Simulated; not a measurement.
# Ni3Sn2S2: parallel and opposed starts

Wanted: the moments of Ni3Sn2S2 and the energy of each order that was tried.

Main program and level: unnamed code; PBE; plane-wave spin-polarised DFT, collinear, PAW, self-consistent single point; PAW set soft_1.

## Step 1: Starting point

It takes space group R-3m (No. 166, trigonal). Conventional cell: a = 5.459 Å, b = 5.459 Å, c = 13.169 Å, α = 90.00°, β = 90.00°, γ = 120.00°. Ni has 2 S at 2.22 Å nearest. Nearest to Sn lie 6 Ni at 2.70 Å and 6 S at 3.22 Å. Nearest to Sn lie 6 Ni at 2.73 Å and 2 S at 2.83 Å. S has 3 Ni at 2.22 Å and 4 Sn at 2.83 to 3.22 Å nearest. Farther neighbours and most contacts between anions are not listed.

## Step 2: Order 1, typed as ferro +++

The density is converged from the given moments; the state reached depends on that start.

All moments start parallel, the simplest order.

input.yaml reads:

```yaml
crystal:
  lattice:
    - [2.72972395, 1.5760068573, 4.3895359142]
    - [-2.72972395, 1.5760068573, 4.3895359142]
    - [0.0, -3.1520137147, 4.3895359142]
  atoms:
    - { symbol: Ni, position: [0.0, 0.5, 0.5], spin: 1.0 }
    - { symbol: Ni, position: [0.5, 0.0, 0.5], spin: 1.0 }
    - { symbol: Ni, position: [0.5, 0.5, 0.0], spin: 1.0 }
    - { symbol: Sn, position: [0.5, 0.5, 0.5] }
    - { symbol: Sn, position: [0.0, 0.0, 0.0] }
    - { symbol: S, position: [0.215, 0.215, 0.215] }
    - { symbol: S, position: [0.785, 0.785, 0.785] }
magnetization:
  spin_polarized: true
kpoints:
  mp_grid: { grid: [8, 8, 8] }
hamiltonian:
  xc: pbe
  pseudopotentials: { kind: paw, paw: { folder: soft_1 } }
scf:
  occupations: { method: fermi_dirac, width: 0.05 }
  lower_state_search: "off"
checkpoint:
  write: ground.run
  compress: false
  write_wavefunctions: false
  write_every: 100000
output:
  write_density: true
  write_potential: true
  elf: true
  volumetric_format: npy
```

Run with:

```sh
dft run input.yaml --threads 4 --pin off --max-ram 15360MiB --backend cpu --events-out ev --progress --plain --runs-dir out
```

Numbers of over 12 decimals in the logs are rounded to 6 here.

The log of the run:

```text
Engine: dft, aarch64-unknown-linux-gnu
Pseudopotentials: kind: paw
Pseudopotential: Ni, paw, valence charge 18, recommended cutoff 420 eV (normal), soft_1/Ni.paw
Pseudopotential: Sn, paw, valence charge 14, recommended cutoff 420 eV (normal), soft_1/Sn.paw
Pseudopotential: S, paw, valence charge 6, recommended cutoff 420 eV (normal), soft_1/S.paw
Functional definition: PBE
  parameter kappa = 0.804
  parameter beta = 0.066725
  exchange = pbe_x(kappa = kappa, mu = beta*pi^2/3)
  correlation = pbe_c(beta = beta)
Crystal: 7 atoms, lattice volume = 113.304 Å³
Basis set: ecut = 420 eV, 2193 PW (Γ)
Bands: 59, of which v1, the nominal top of the filled ones, is band 47 counted from 1 (46 counted from 0)
Symmetry: 12 space group operations
Space group: R-3m (ITA 166), of the structure as read, at distance tolerance 4.8e-5 Å
Magnetic group: BNS 166.97 (UNI 1327), of the structure as read, at distance tolerance 4.8e-5 Å
k-points: 65 of 512
Non-local potential: Ni, projectors of the file, l = 0: 3, l = 1: 2, l = 2: 3, l = 3: 1
Non-local potential: Sn, projectors of the file, l = 0: 2, l = 1: 2, l = 2: 2, l = 3: 1
Non-local potential: S, projectors of the file, l = 0: 2, l = 1: 2, l = 2: 1
PAW form: soft (Blöchl's): semilocal exchange-correlation on the pseudo side does not see the compensation charge
PAW one-centre angular grid: Ni, 590 points (default); XC on 64 Gauss nodes
PAW one-centre angular grid: Sn, 590 points (default); XC on 64 Gauss nodes
PAW one-centre angular grid: S, 110 points (default); XC on 64 Gauss nodes
Initial density: superposition of atomic densities (chi_scale 0.1, normalization cell, long waves kept (reshape's long-wave potential 0.01 eV rms))
Starting moments: Σ|m| = 3 μB on 3 of 7 sites
Initial wavefunctions: pseudopotential atomic-orbital guess
Functional: x = pbe(κ = 0.804, μ = 0.219515), c = pbe(β = 0.066725)
SCF iter   1: F=—  HF=-31383.306306 eV  |F-HF|=—  |Δ(HF+E_count)|=         —  Δρ=1.83e-1 (↑5.59e-2 ↓1.83e-1)  dr2=6.03e1  dr2_m=4.49e0  M=0.329 μB ∫|m|=0.446 μB  β_m=0.30  ethr=3.10e-3  ⟨swp⟩=7.7  Hψ=32855  notcnv=0  defer=79
preconditioner: auto → Kerker (q_TF=auto, 2.645 Å⁻¹)  [metal: Δε(μ)=0.028 eV  Ē_g=14.063 eV  σ=0.050 eV  W_gap=0.14  n_scr=26 (ndim 8)  ℏωp=29.2 eV  f_vac=0.000  D(μ)=2.33/eV (n_scr^D=14)]
spin=Collinear: Kerker preconditioning applied to the charge; magnetization (m = ρ↑ − ρ↓) channel mixes plain (no charge-response kernel on spin).
SCF iter   2: F=—  HF=-31376.314023 eV  |F-HF|=—  |Δ(HF+E_count)|=    6.99e0  Δρ=6.00e-2 (↑6.00e-2 ↓3.20e-2)  dr2=4.34e0  dr2_m=1.38e0  M=0.615 μB ∫|m|=0.809 μB  β_m=0.30  ethr=3.10e-3  ⟨swp⟩=4.2  Hψ=18035  notcnv=0  defer=577
SCF iter   3: F=—  HF=-31375.406120 eV  |F-HF|=—  |Δ(HF+E_count)|=   9.08e-1  Δρ=4.39e-2 (↑2.61e-2 ↓4.39e-2)  dr2=4.61e0  dr2_m=9.79e-1  M=0.460 μB ∫|m|=0.627 μB  β_m=0.30  ethr=3.10e-3  ⟨swp⟩=2.1  Hψ=11963  notcnv=0  defer=566
SCF iter   4: F=—  HF=-31374.919188 eV  |F-HF|=—  |Δ(HF+E_count)|=   4.87e-1  Δρ=5.48e-2 (↑5.48e-2 ↓2.84e-2)  dr2=6.06e0  dr2_m=2.04e-1  M=0.699 μB ∫|m|=0.905 μB  β_m=0.30  ethr=3.10e-3  ⟨swp⟩=3.0  Hψ=12944  notcnv=0  defer=594
SCF iter   5: F=—  HF=-31374.470794 eV  |F-HF|=—  |Δ(HF+E_count)|=   4.48e-1  Δρ=1.93e-2 (↑1.59e-2 ↓1.93e-2)  dr2=1.67e-1  dr2_m=3.09e-1  M=0.479 μB ∫|m|=0.642 μB  β_m=0.30  ethr=3.10e-3  ⟨swp⟩=2.2  Hψ=9821  notcnv=0  defer=573
SCF iter   6: F=—  HF=-31374.451844 eV  |F-HF|=—  |Δ(HF+E_count)|=   1.90e-2  Δρ=2.15e-2 (↑2.15e-2 ↓3.67e-3)  dr2=5.15e-1  dr2_m=1.39e-1  M=0.506 μB ∫|m|=0.658 μB  β_m=0.30  ethr=1.78e-4  ⟨swp⟩=3.0  Hψ=15324  notcnv=0  defer=579
SCF iter   7: F=—  HF=-31374.409453 eV  |F-HF|=—  |Δ(HF+E_count)|=   4.24e-2  Δρ=1.36e-2 (↑9.28e-3 ↓1.36e-2)  dr2=1.41e-2  dr2_m=1.33e-1  M=0.410 μB ∫|m|=0.544 μB  β_m=0.30  ethr=1.78e-4  ⟨swp⟩=2.0  Hψ=10931  notcnv=0  defer=596
SCF iter   8: F=—  HF=-31374.442512 eV  |F-HF|=—  |Δ(HF+E_count)|=   3.31e-2  Δρ=9.67e-3 (↑9.67e-3 ↓8.93e-3)  dr2=5.17e-3  dr2_m=8.93e-2  M=0.375 μB ∫|m|=0.494 μB  β_m=0.30  ethr=1.50e-5  ⟨swp⟩=2.3  Hψ=14340  notcnv=0  defer=596
Mixer restart at iter 8: flushing history
spin-set hold released at iteration 8 (site moments contracting): the magnetisation degrees of freedom join the quasi-Newton model from the next iteration; the mixer history was flushed
SCF iter   9: F=—  HF=-31374.448217 eV  |F-HF|=—  |Δ(HF+E_count)|=   5.71e-3  Δρ=1.07e-2 (↑5.62e-3 ↓1.07e-2)  dr2=1.67e-2  dr2_m=6.81e-2  M=0.328 μB ∫|m|=0.435 μB  β_m=0.65  ethr=5.51e-6  ⟨swp⟩=2.3  Hψ=13406  notcnv=0  defer=596
[...]
SCF iter  11: F=—  HF=-31374.463696 eV  |F-HF|=—  |Δ(HF+E_count)|=   5.13e-3  Δρ=3.63e-3 (↑3.63e-3 ↓9.01e-4)  dr2=1.42e-2  dr2_m=2.28e-3  M=0.116 μB ∫|m|=0.149 μB  β_m=0.91  ethr=5.51e-6  ⟨swp⟩=2.0  Hψ=11743  notcnv=0  defer=596
SCF iter  12: F=—  HF=-31374.464789 eV  |F-HF|=—  |Δ(HF+E_count)|=   1.09e-3  Δρ=1.62e-3 (↑1.62e-3 ↓1.45e-3)  dr2=7.44e-3  dr2_m=2.05e-5  M=0.016 μB ∫|m|=0.020 μB  β_m=0.80  ethr=5.51e-6  ⟨swp⟩=2.0  Hψ=9720  notcnv=0  defer=596
SCF iter  13: F=—  HF=-31374.463915 eV  |F-HF|=—  |Δ(HF+E_count)|=   8.74e-4  Δρ=3.67e-4 (↑3.67e-4 ↓2.92e-4)  dr2=3.24e-4  dr2_m=8.00e-6  M=0.007 μB ∫|m|=0.009 μB  β_m=0.90  ethr=5.51e-6  ⟨swp⟩=2.0  Hψ=9894  notcnv=0  defer=596
SCF iter  14: F=—  HF=-31374.463911 eV  |F-HF|=—  |Δ(HF+E_count)|=   4.25e-6  Δρ=2.03e-4 (↑7.97e-5 ↓2.03e-4)  dr2=6.03e-5  dr2_m=7.24e-6  M=0.008 μB ∫|m|=0.010 μB  β_m=0.95  ethr=3.45e-7  ⟨swp⟩=1.7  Hψ=8179  notcnv=0  defer=596
SCF iter  15: F=—  HF=-31374.463910 eV  |F-HF|=—  |Δ(HF+E_count)|=   6.50e-7  Δρ=2.25e-5 (↑1.03e-5 ↓2.25e-5)  dr2=6.20e-7  dr2_m=7.51e-8  M=0.001 μB ∫|m|=0.001 μB  β_m=0.88  ethr=6.41e-8  ⟨swp⟩=2.0  Hψ=9209  notcnv=0  defer=596
iter 16 did not close the SCF: its close was put off for a magnetic moment that had not settled (scf_convergence_deferred on its scf_iter line)
SCF iter  16: F=-31374.463910 eV  HF=-31374.463910 eV  |F-HF|=3.71e-8  |Δ(HF+E_count)|=   1.21e-7  Δρ=6.30e-6 (↑6.30e-6 ↓2.52e-6)  dr2=3.85e-8  dr2_m=9.76e-9  M=-0.000 μB ∫|m|=0.000 μB  β_m=0.94  ethr=1.06e-10  ⟨swp⟩=10.4  Hψ=37928  notcnv=0
iter 17 did not close the SCF: its close was put off for a magnetic moment that had not settled (scf_convergence_deferred on its scf_iter line)
SCF iter  17: F=-31374.463910 eV  HF=-31374.463910 eV  |F-HF|=6.61e-9  |Δ(HF+E_count)|=   3.65e-9  Δρ=2.29e-6 (↑2.29e-6 ↓9.98e-7)  dr2=7.26e-9  dr2_m=6.57e-10  M=0.000 μB ∫|m|=0.000 μB  β_m=0.93  ethr=4.10e-11  ⟨swp⟩=1.6  Hψ=20658  notcnv=0
SCF iter  18: F=-31374.463910 eV  HF=-31374.463910 eV  |F-HF|=8.08e-10  |Δ(HF+E_count)|=  2.95e-10  Δρ=7.68e-7 (↑7.68e-7 ↓3.68e-7)  dr2=1.03e-9  dr2_m=4.98e-11  M=0.000 μB ∫|m|=0.000 μB  ethr=7.72e-12  ⟨swp⟩=1.5  Hψ=18094  notcnv=0
WARN: the starting moments were not kept: the SCF closed with an absolute magnetisation of 1.5e-5 μB, where they sum to 3 μB in size (3 sites). That is at most 0.1 of that sum. Measured as dr2_m measures the in/out step, that magnetisation stands 1.3e-10 eV from none, at or under the dr2_threshold of 1.0e-7 eV: it is no larger than a step whose dr2_m would equal this threshold. The system may hold no moment; this SCF [...]
SCF 1 converged in 18 iterations: F = -31374.463910 eV  dr2 = 1.03e-9
  greatest PAW one-centre occupation: 1.001 electrons in one spin orbital (limit 2), on the Ni atom at site 2 (counted from 0), in its partial waves of l = 1
SCF converged after 18 iterations
Magnetization: 0.0000 μB (47.0000 up, 47.0000 down)
Absolute magnetization: 0.0000 μB (∫|ρ↑−ρ↓|, with the PAW one-centre terms)
Spin contamination: 0.0000 ħ² per cell (⟨S²⟩ above its minimum at these occupations)
Per-site moments (μB) at R_I (Å): [(3.7392206058433753e-6, 0.914230), (3.7392206053760117e-6, 0.914230), (3.739220605582534e-6, 0.914230), (8.967462574053846e-8, 1.114575), (6.353976731212946e-8, 1.126011), (5.914037740992058e-7, 0.914230), (5.914037740930418e-7, 0.914230)]
Free energy (F): -31374.463910 eV
Harris-Foulkes:  -31374.463910 eV  (|F-HF|=8.08e-10)
Internal energy: -31374.428451 eV  (E = F + TS)
E sigma→0 (E₀):  -31374.446181 eV
Entropy (-TS):   -0.035458 eV (-5.065 meV/atom)
Fermi energy:    13.247154 eV
--- Per-component energies (eV) ---
  E_band       = -1154.003121
  E_kinetic    = 1574.151481
  E_local      = -14129.926308  (includes V_loc(G=0)·N_el)
  E_nonlocal   = 8.484554
  E_hartree    = 7317.150398
  E_xc         = -769.614095
  E_vxc        = -764.974559  (∫ρ·V_xc dr)
  E_paw        = -14933.244754  (= ΣΔE_a)
  E_vpaw       = -2476.047544  (= ΣTr[D̂ρ^β])
  E_aug_tail   = 0.003360  (compensation charges beyond the density's cutoff)
  E_ewald      = -10441.433089
  E_smearing   = -0.035458  (= −TS)
  E_closure    = -0.000000  (closes the sum)
  Σ components = -31374.463910   (vs F -31374.463910, Δ=0.00e0)
--- Band table (eV; the first three rows and the last of 130) ---
  k-point 0 ↑: bands = [... 43 lower, 11.8878, 11.8878, 12.5543, 12.8245, 12.8763, 12.8763, 13.3649, 16.4223, ... 8 higher]
  k-point 1 ↑: bands = [... 43 lower, 11.9284, 11.9513, 12.6145, 12.8478, 12.9419, 13.2738, 13.4834, 16.0391, ... 8 higher]
  k-point 2 ↑: bands = [... 43 lower, 11.9436, 12.0701, 12.7929, 12.8177, 13.1885, 13.6704, 14.3614, 15.4980, ... 8 higher]
  k-point 64 ↓: bands = [... 43 lower, 12.5535, 12.8627, 12.8627, 13.0285, 13.0285, 14.0890, 15.9163, 16.3397, ... 8 higher]
```

It took 29 s on 4 threads of Arm Neoverse V1, shared host; peak memory 0.83 GiB; 1.9 min of CPU time.

Reading the cycles: dr2 is the Hartree energy of the density residual (eV), the measure of convergence; HF is the Harris–Foulkes estimate of the energy, which meets the free energy F at convergence.

The site moment vanishes on all atoms.

The run ends non-magnetic by the rule used here (no moment over 0.15 μB; the largest is 0.000).

Valence density in the ac plane of the conventional cell at fractional y = 0.000, with atoms of Ni and Sn and S within 0.2 Å of it. It is the smooth field of the valence electrons, not physical close to the nuclei.

Ten steps, logarithmic in the rise over the least value, from '_' (0 e/Å³) to '@' (36 e/Å³), each cell a mean:
```
**++::..__::**%%##--..__..==**
::..________..::::..______..::
..____________________________
::....____________________..::
::::::__________________..::::
::::::..________________..::::
::::......____________......::
......::::..______....::......
____........______....::..____
..__________________________..
==--..____________________::--
##++::__________________..==**
**++::__________________..==**
::....____________________..::
______....____________....____
____..::::..______....::....__
......::....______....::......
::::....________________..::::
..::::..________________..::::
::::..__________________..::::
....______________________....
______________________________
==::..____..::==--..______::--
##++::....::##@@%%==..__..==**
```
Columns run along a (5.5 Å), rows up along c (13.2 Å), edges of the conventional cell, whose origin can differ from the input's. Atoms in or near the plane, at fractional coordinates: Ni at (0.50, 0.00), Sn at (0.00, 0.50), Sn at (0.00, 0.00), S at (0.00, 0.21), S at (0.00, 0.78).

ELF in the ac plane of the conventional cell at fractional y = 0.000, with atoms of Ni and Sn and S within 0.2 Å of it. It is the smooth field of the valence electrons, not physical close to the nuclei.

Values, 24 rows by 15 columns, each cell a mean:
```
0.04 0.13 0.28 0.34 0.26 0.19 0.39 0.66 0.54 0.24 0.20 0.33 0.32 0.21 0.07
0.24 0.25 0.25 0.23 0.20 0.18 0.19 0.21 0.20 0.19 0.19 0.22 0.24 0.25 0.24
0.43 0.37 0.22 0.10 0.10 0.17 0.24 0.27 0.26 0.20 0.12 0.09 0.16 0.31 0.42
0.84 0.81 0.62 0.27 0.08 0.10 0.17 0.21 0.19 0.13 0.08 0.15 0.47 0.75 0.84
0.31 0.63 0.81 0.55 0.18 0.10 0.11 0.13 0.12 0.10 0.12 0.36 0.74 0.77 0.41
0.20 0.59 0.78 0.53 0.23 0.16 0.16 0.17 0.17 0.16 0.18 0.38 0.70 0.74 0.32
0.62 0.64 0.46 0.24 0.18 0.20 0.25 0.29 0.27 0.22 0.18 0.20 0.35 0.59 0.64
0.33 0.26 0.18 0.18 0.18 0.18 0.26 0.34 0.31 0.21 0.18 0.19 0.17 0.21 0.31
0.23 0.20 0.18 0.18 0.18 0.18 0.23 0.28 0.26 0.20 0.18 0.18 0.17 0.19 0.22
0.34 0.33 0.30 0.24 0.20 0.18 0.18 0.18 0.18 0.18 0.19 0.22 0.27 0.32 0.34
0.20 0.27 0.32 0.30 0.20 0.13 0.12 0.12 0.12 0.12 0.16 0.26 0.32 0.30 0.23
0.01 0.09 0.26 0.26 0.15 0.08 0.07 0.07 0.07 0.07 0.11 0.22 0.28 0.17 0.03
0.04 0.13 0.28 0.27 0.16 0.09 0.08 0.08 0.08 0.08 0.12 0.23 0.29 0.21 0.07
0.28 0.32 0.34 0.30 0.21 0.15 0.14 0.14 0.14 0.14 0.18 0.26 0.33 0.33 0.29
0.32 0.30 0.25 0.20 0.19 0.19 0.20 0.21 0.20 0.19 0.18 0.19 0.22 0.28 0.32
0.22 0.19 0.17 0.18 0.18 0.18 0.24 0.31 0.28 0.20 0.18 0.18 0.17 0.17 0.21
0.44 0.36 0.22 0.17 0.18 0.19 0.27 0.34 0.31 0.21 0.18 0.18 0.18 0.29 0.42
0.56 0.70 0.60 0.33 0.19 0.19 0.23 0.25 0.24 0.21 0.18 0.24 0.48 0.70 0.62
0.10 0.53 0.80 0.58 0.23 0.14 0.14 0.14 0.14 0.13 0.17 0.41 0.74 0.73 0.22
0.54 0.74 0.79 0.48 0.14 0.09 0.12 0.14 0.13 0.10 0.10 0.30 0.69 0.81 0.61
0.79 0.71 0.49 0.18 0.07 0.12 0.20 0.24 0.22 0.16 0.08 0.10 0.34 0.63 0.77
0.31 0.27 0.19 0.12 0.12 0.18 0.23 0.25 0.24 0.20 0.15 0.11 0.15 0.24 0.30
0.19 0.24 0.28 0.28 0.23 0.18 0.21 0.27 0.24 0.19 0.20 0.27 0.28 0.26 0.21
0.01 0.09 0.27 0.35 0.26 0.20 0.49 0.83 0.69 0.28 0.20 0.34 0.32 0.17 0.03
```
Columns run along a (5.5 Å), rows up along c (13.2 Å), edges of the conventional cell, whose origin can differ from the input's. Atoms in or near the plane, at fractional coordinates: Ni at (0.50, 0.00), Sn at (0.00, 0.50), Sn at (0.00, 0.00), S at (0.00, 0.21), S at (0.00, 0.78).

[end of part 1 of 2]

[Logs and program files are shortened in this print: banners, set-up blocks, solver, clock and traceback lines can be left out without a mark of their own.]

[Logs are printed without paths, hosts, clocks, repeated set-up lines and the standing remarks that a program may print on its own settings, such as how far it seeks lower states.]

[Hosts, paths, dates, database ids (printed as entryN), source tags and the programs' standing remarks are cut or masked in the printed files.]

[Where a cell is said to come from a database of computed structures, the database is the Materials Project.]
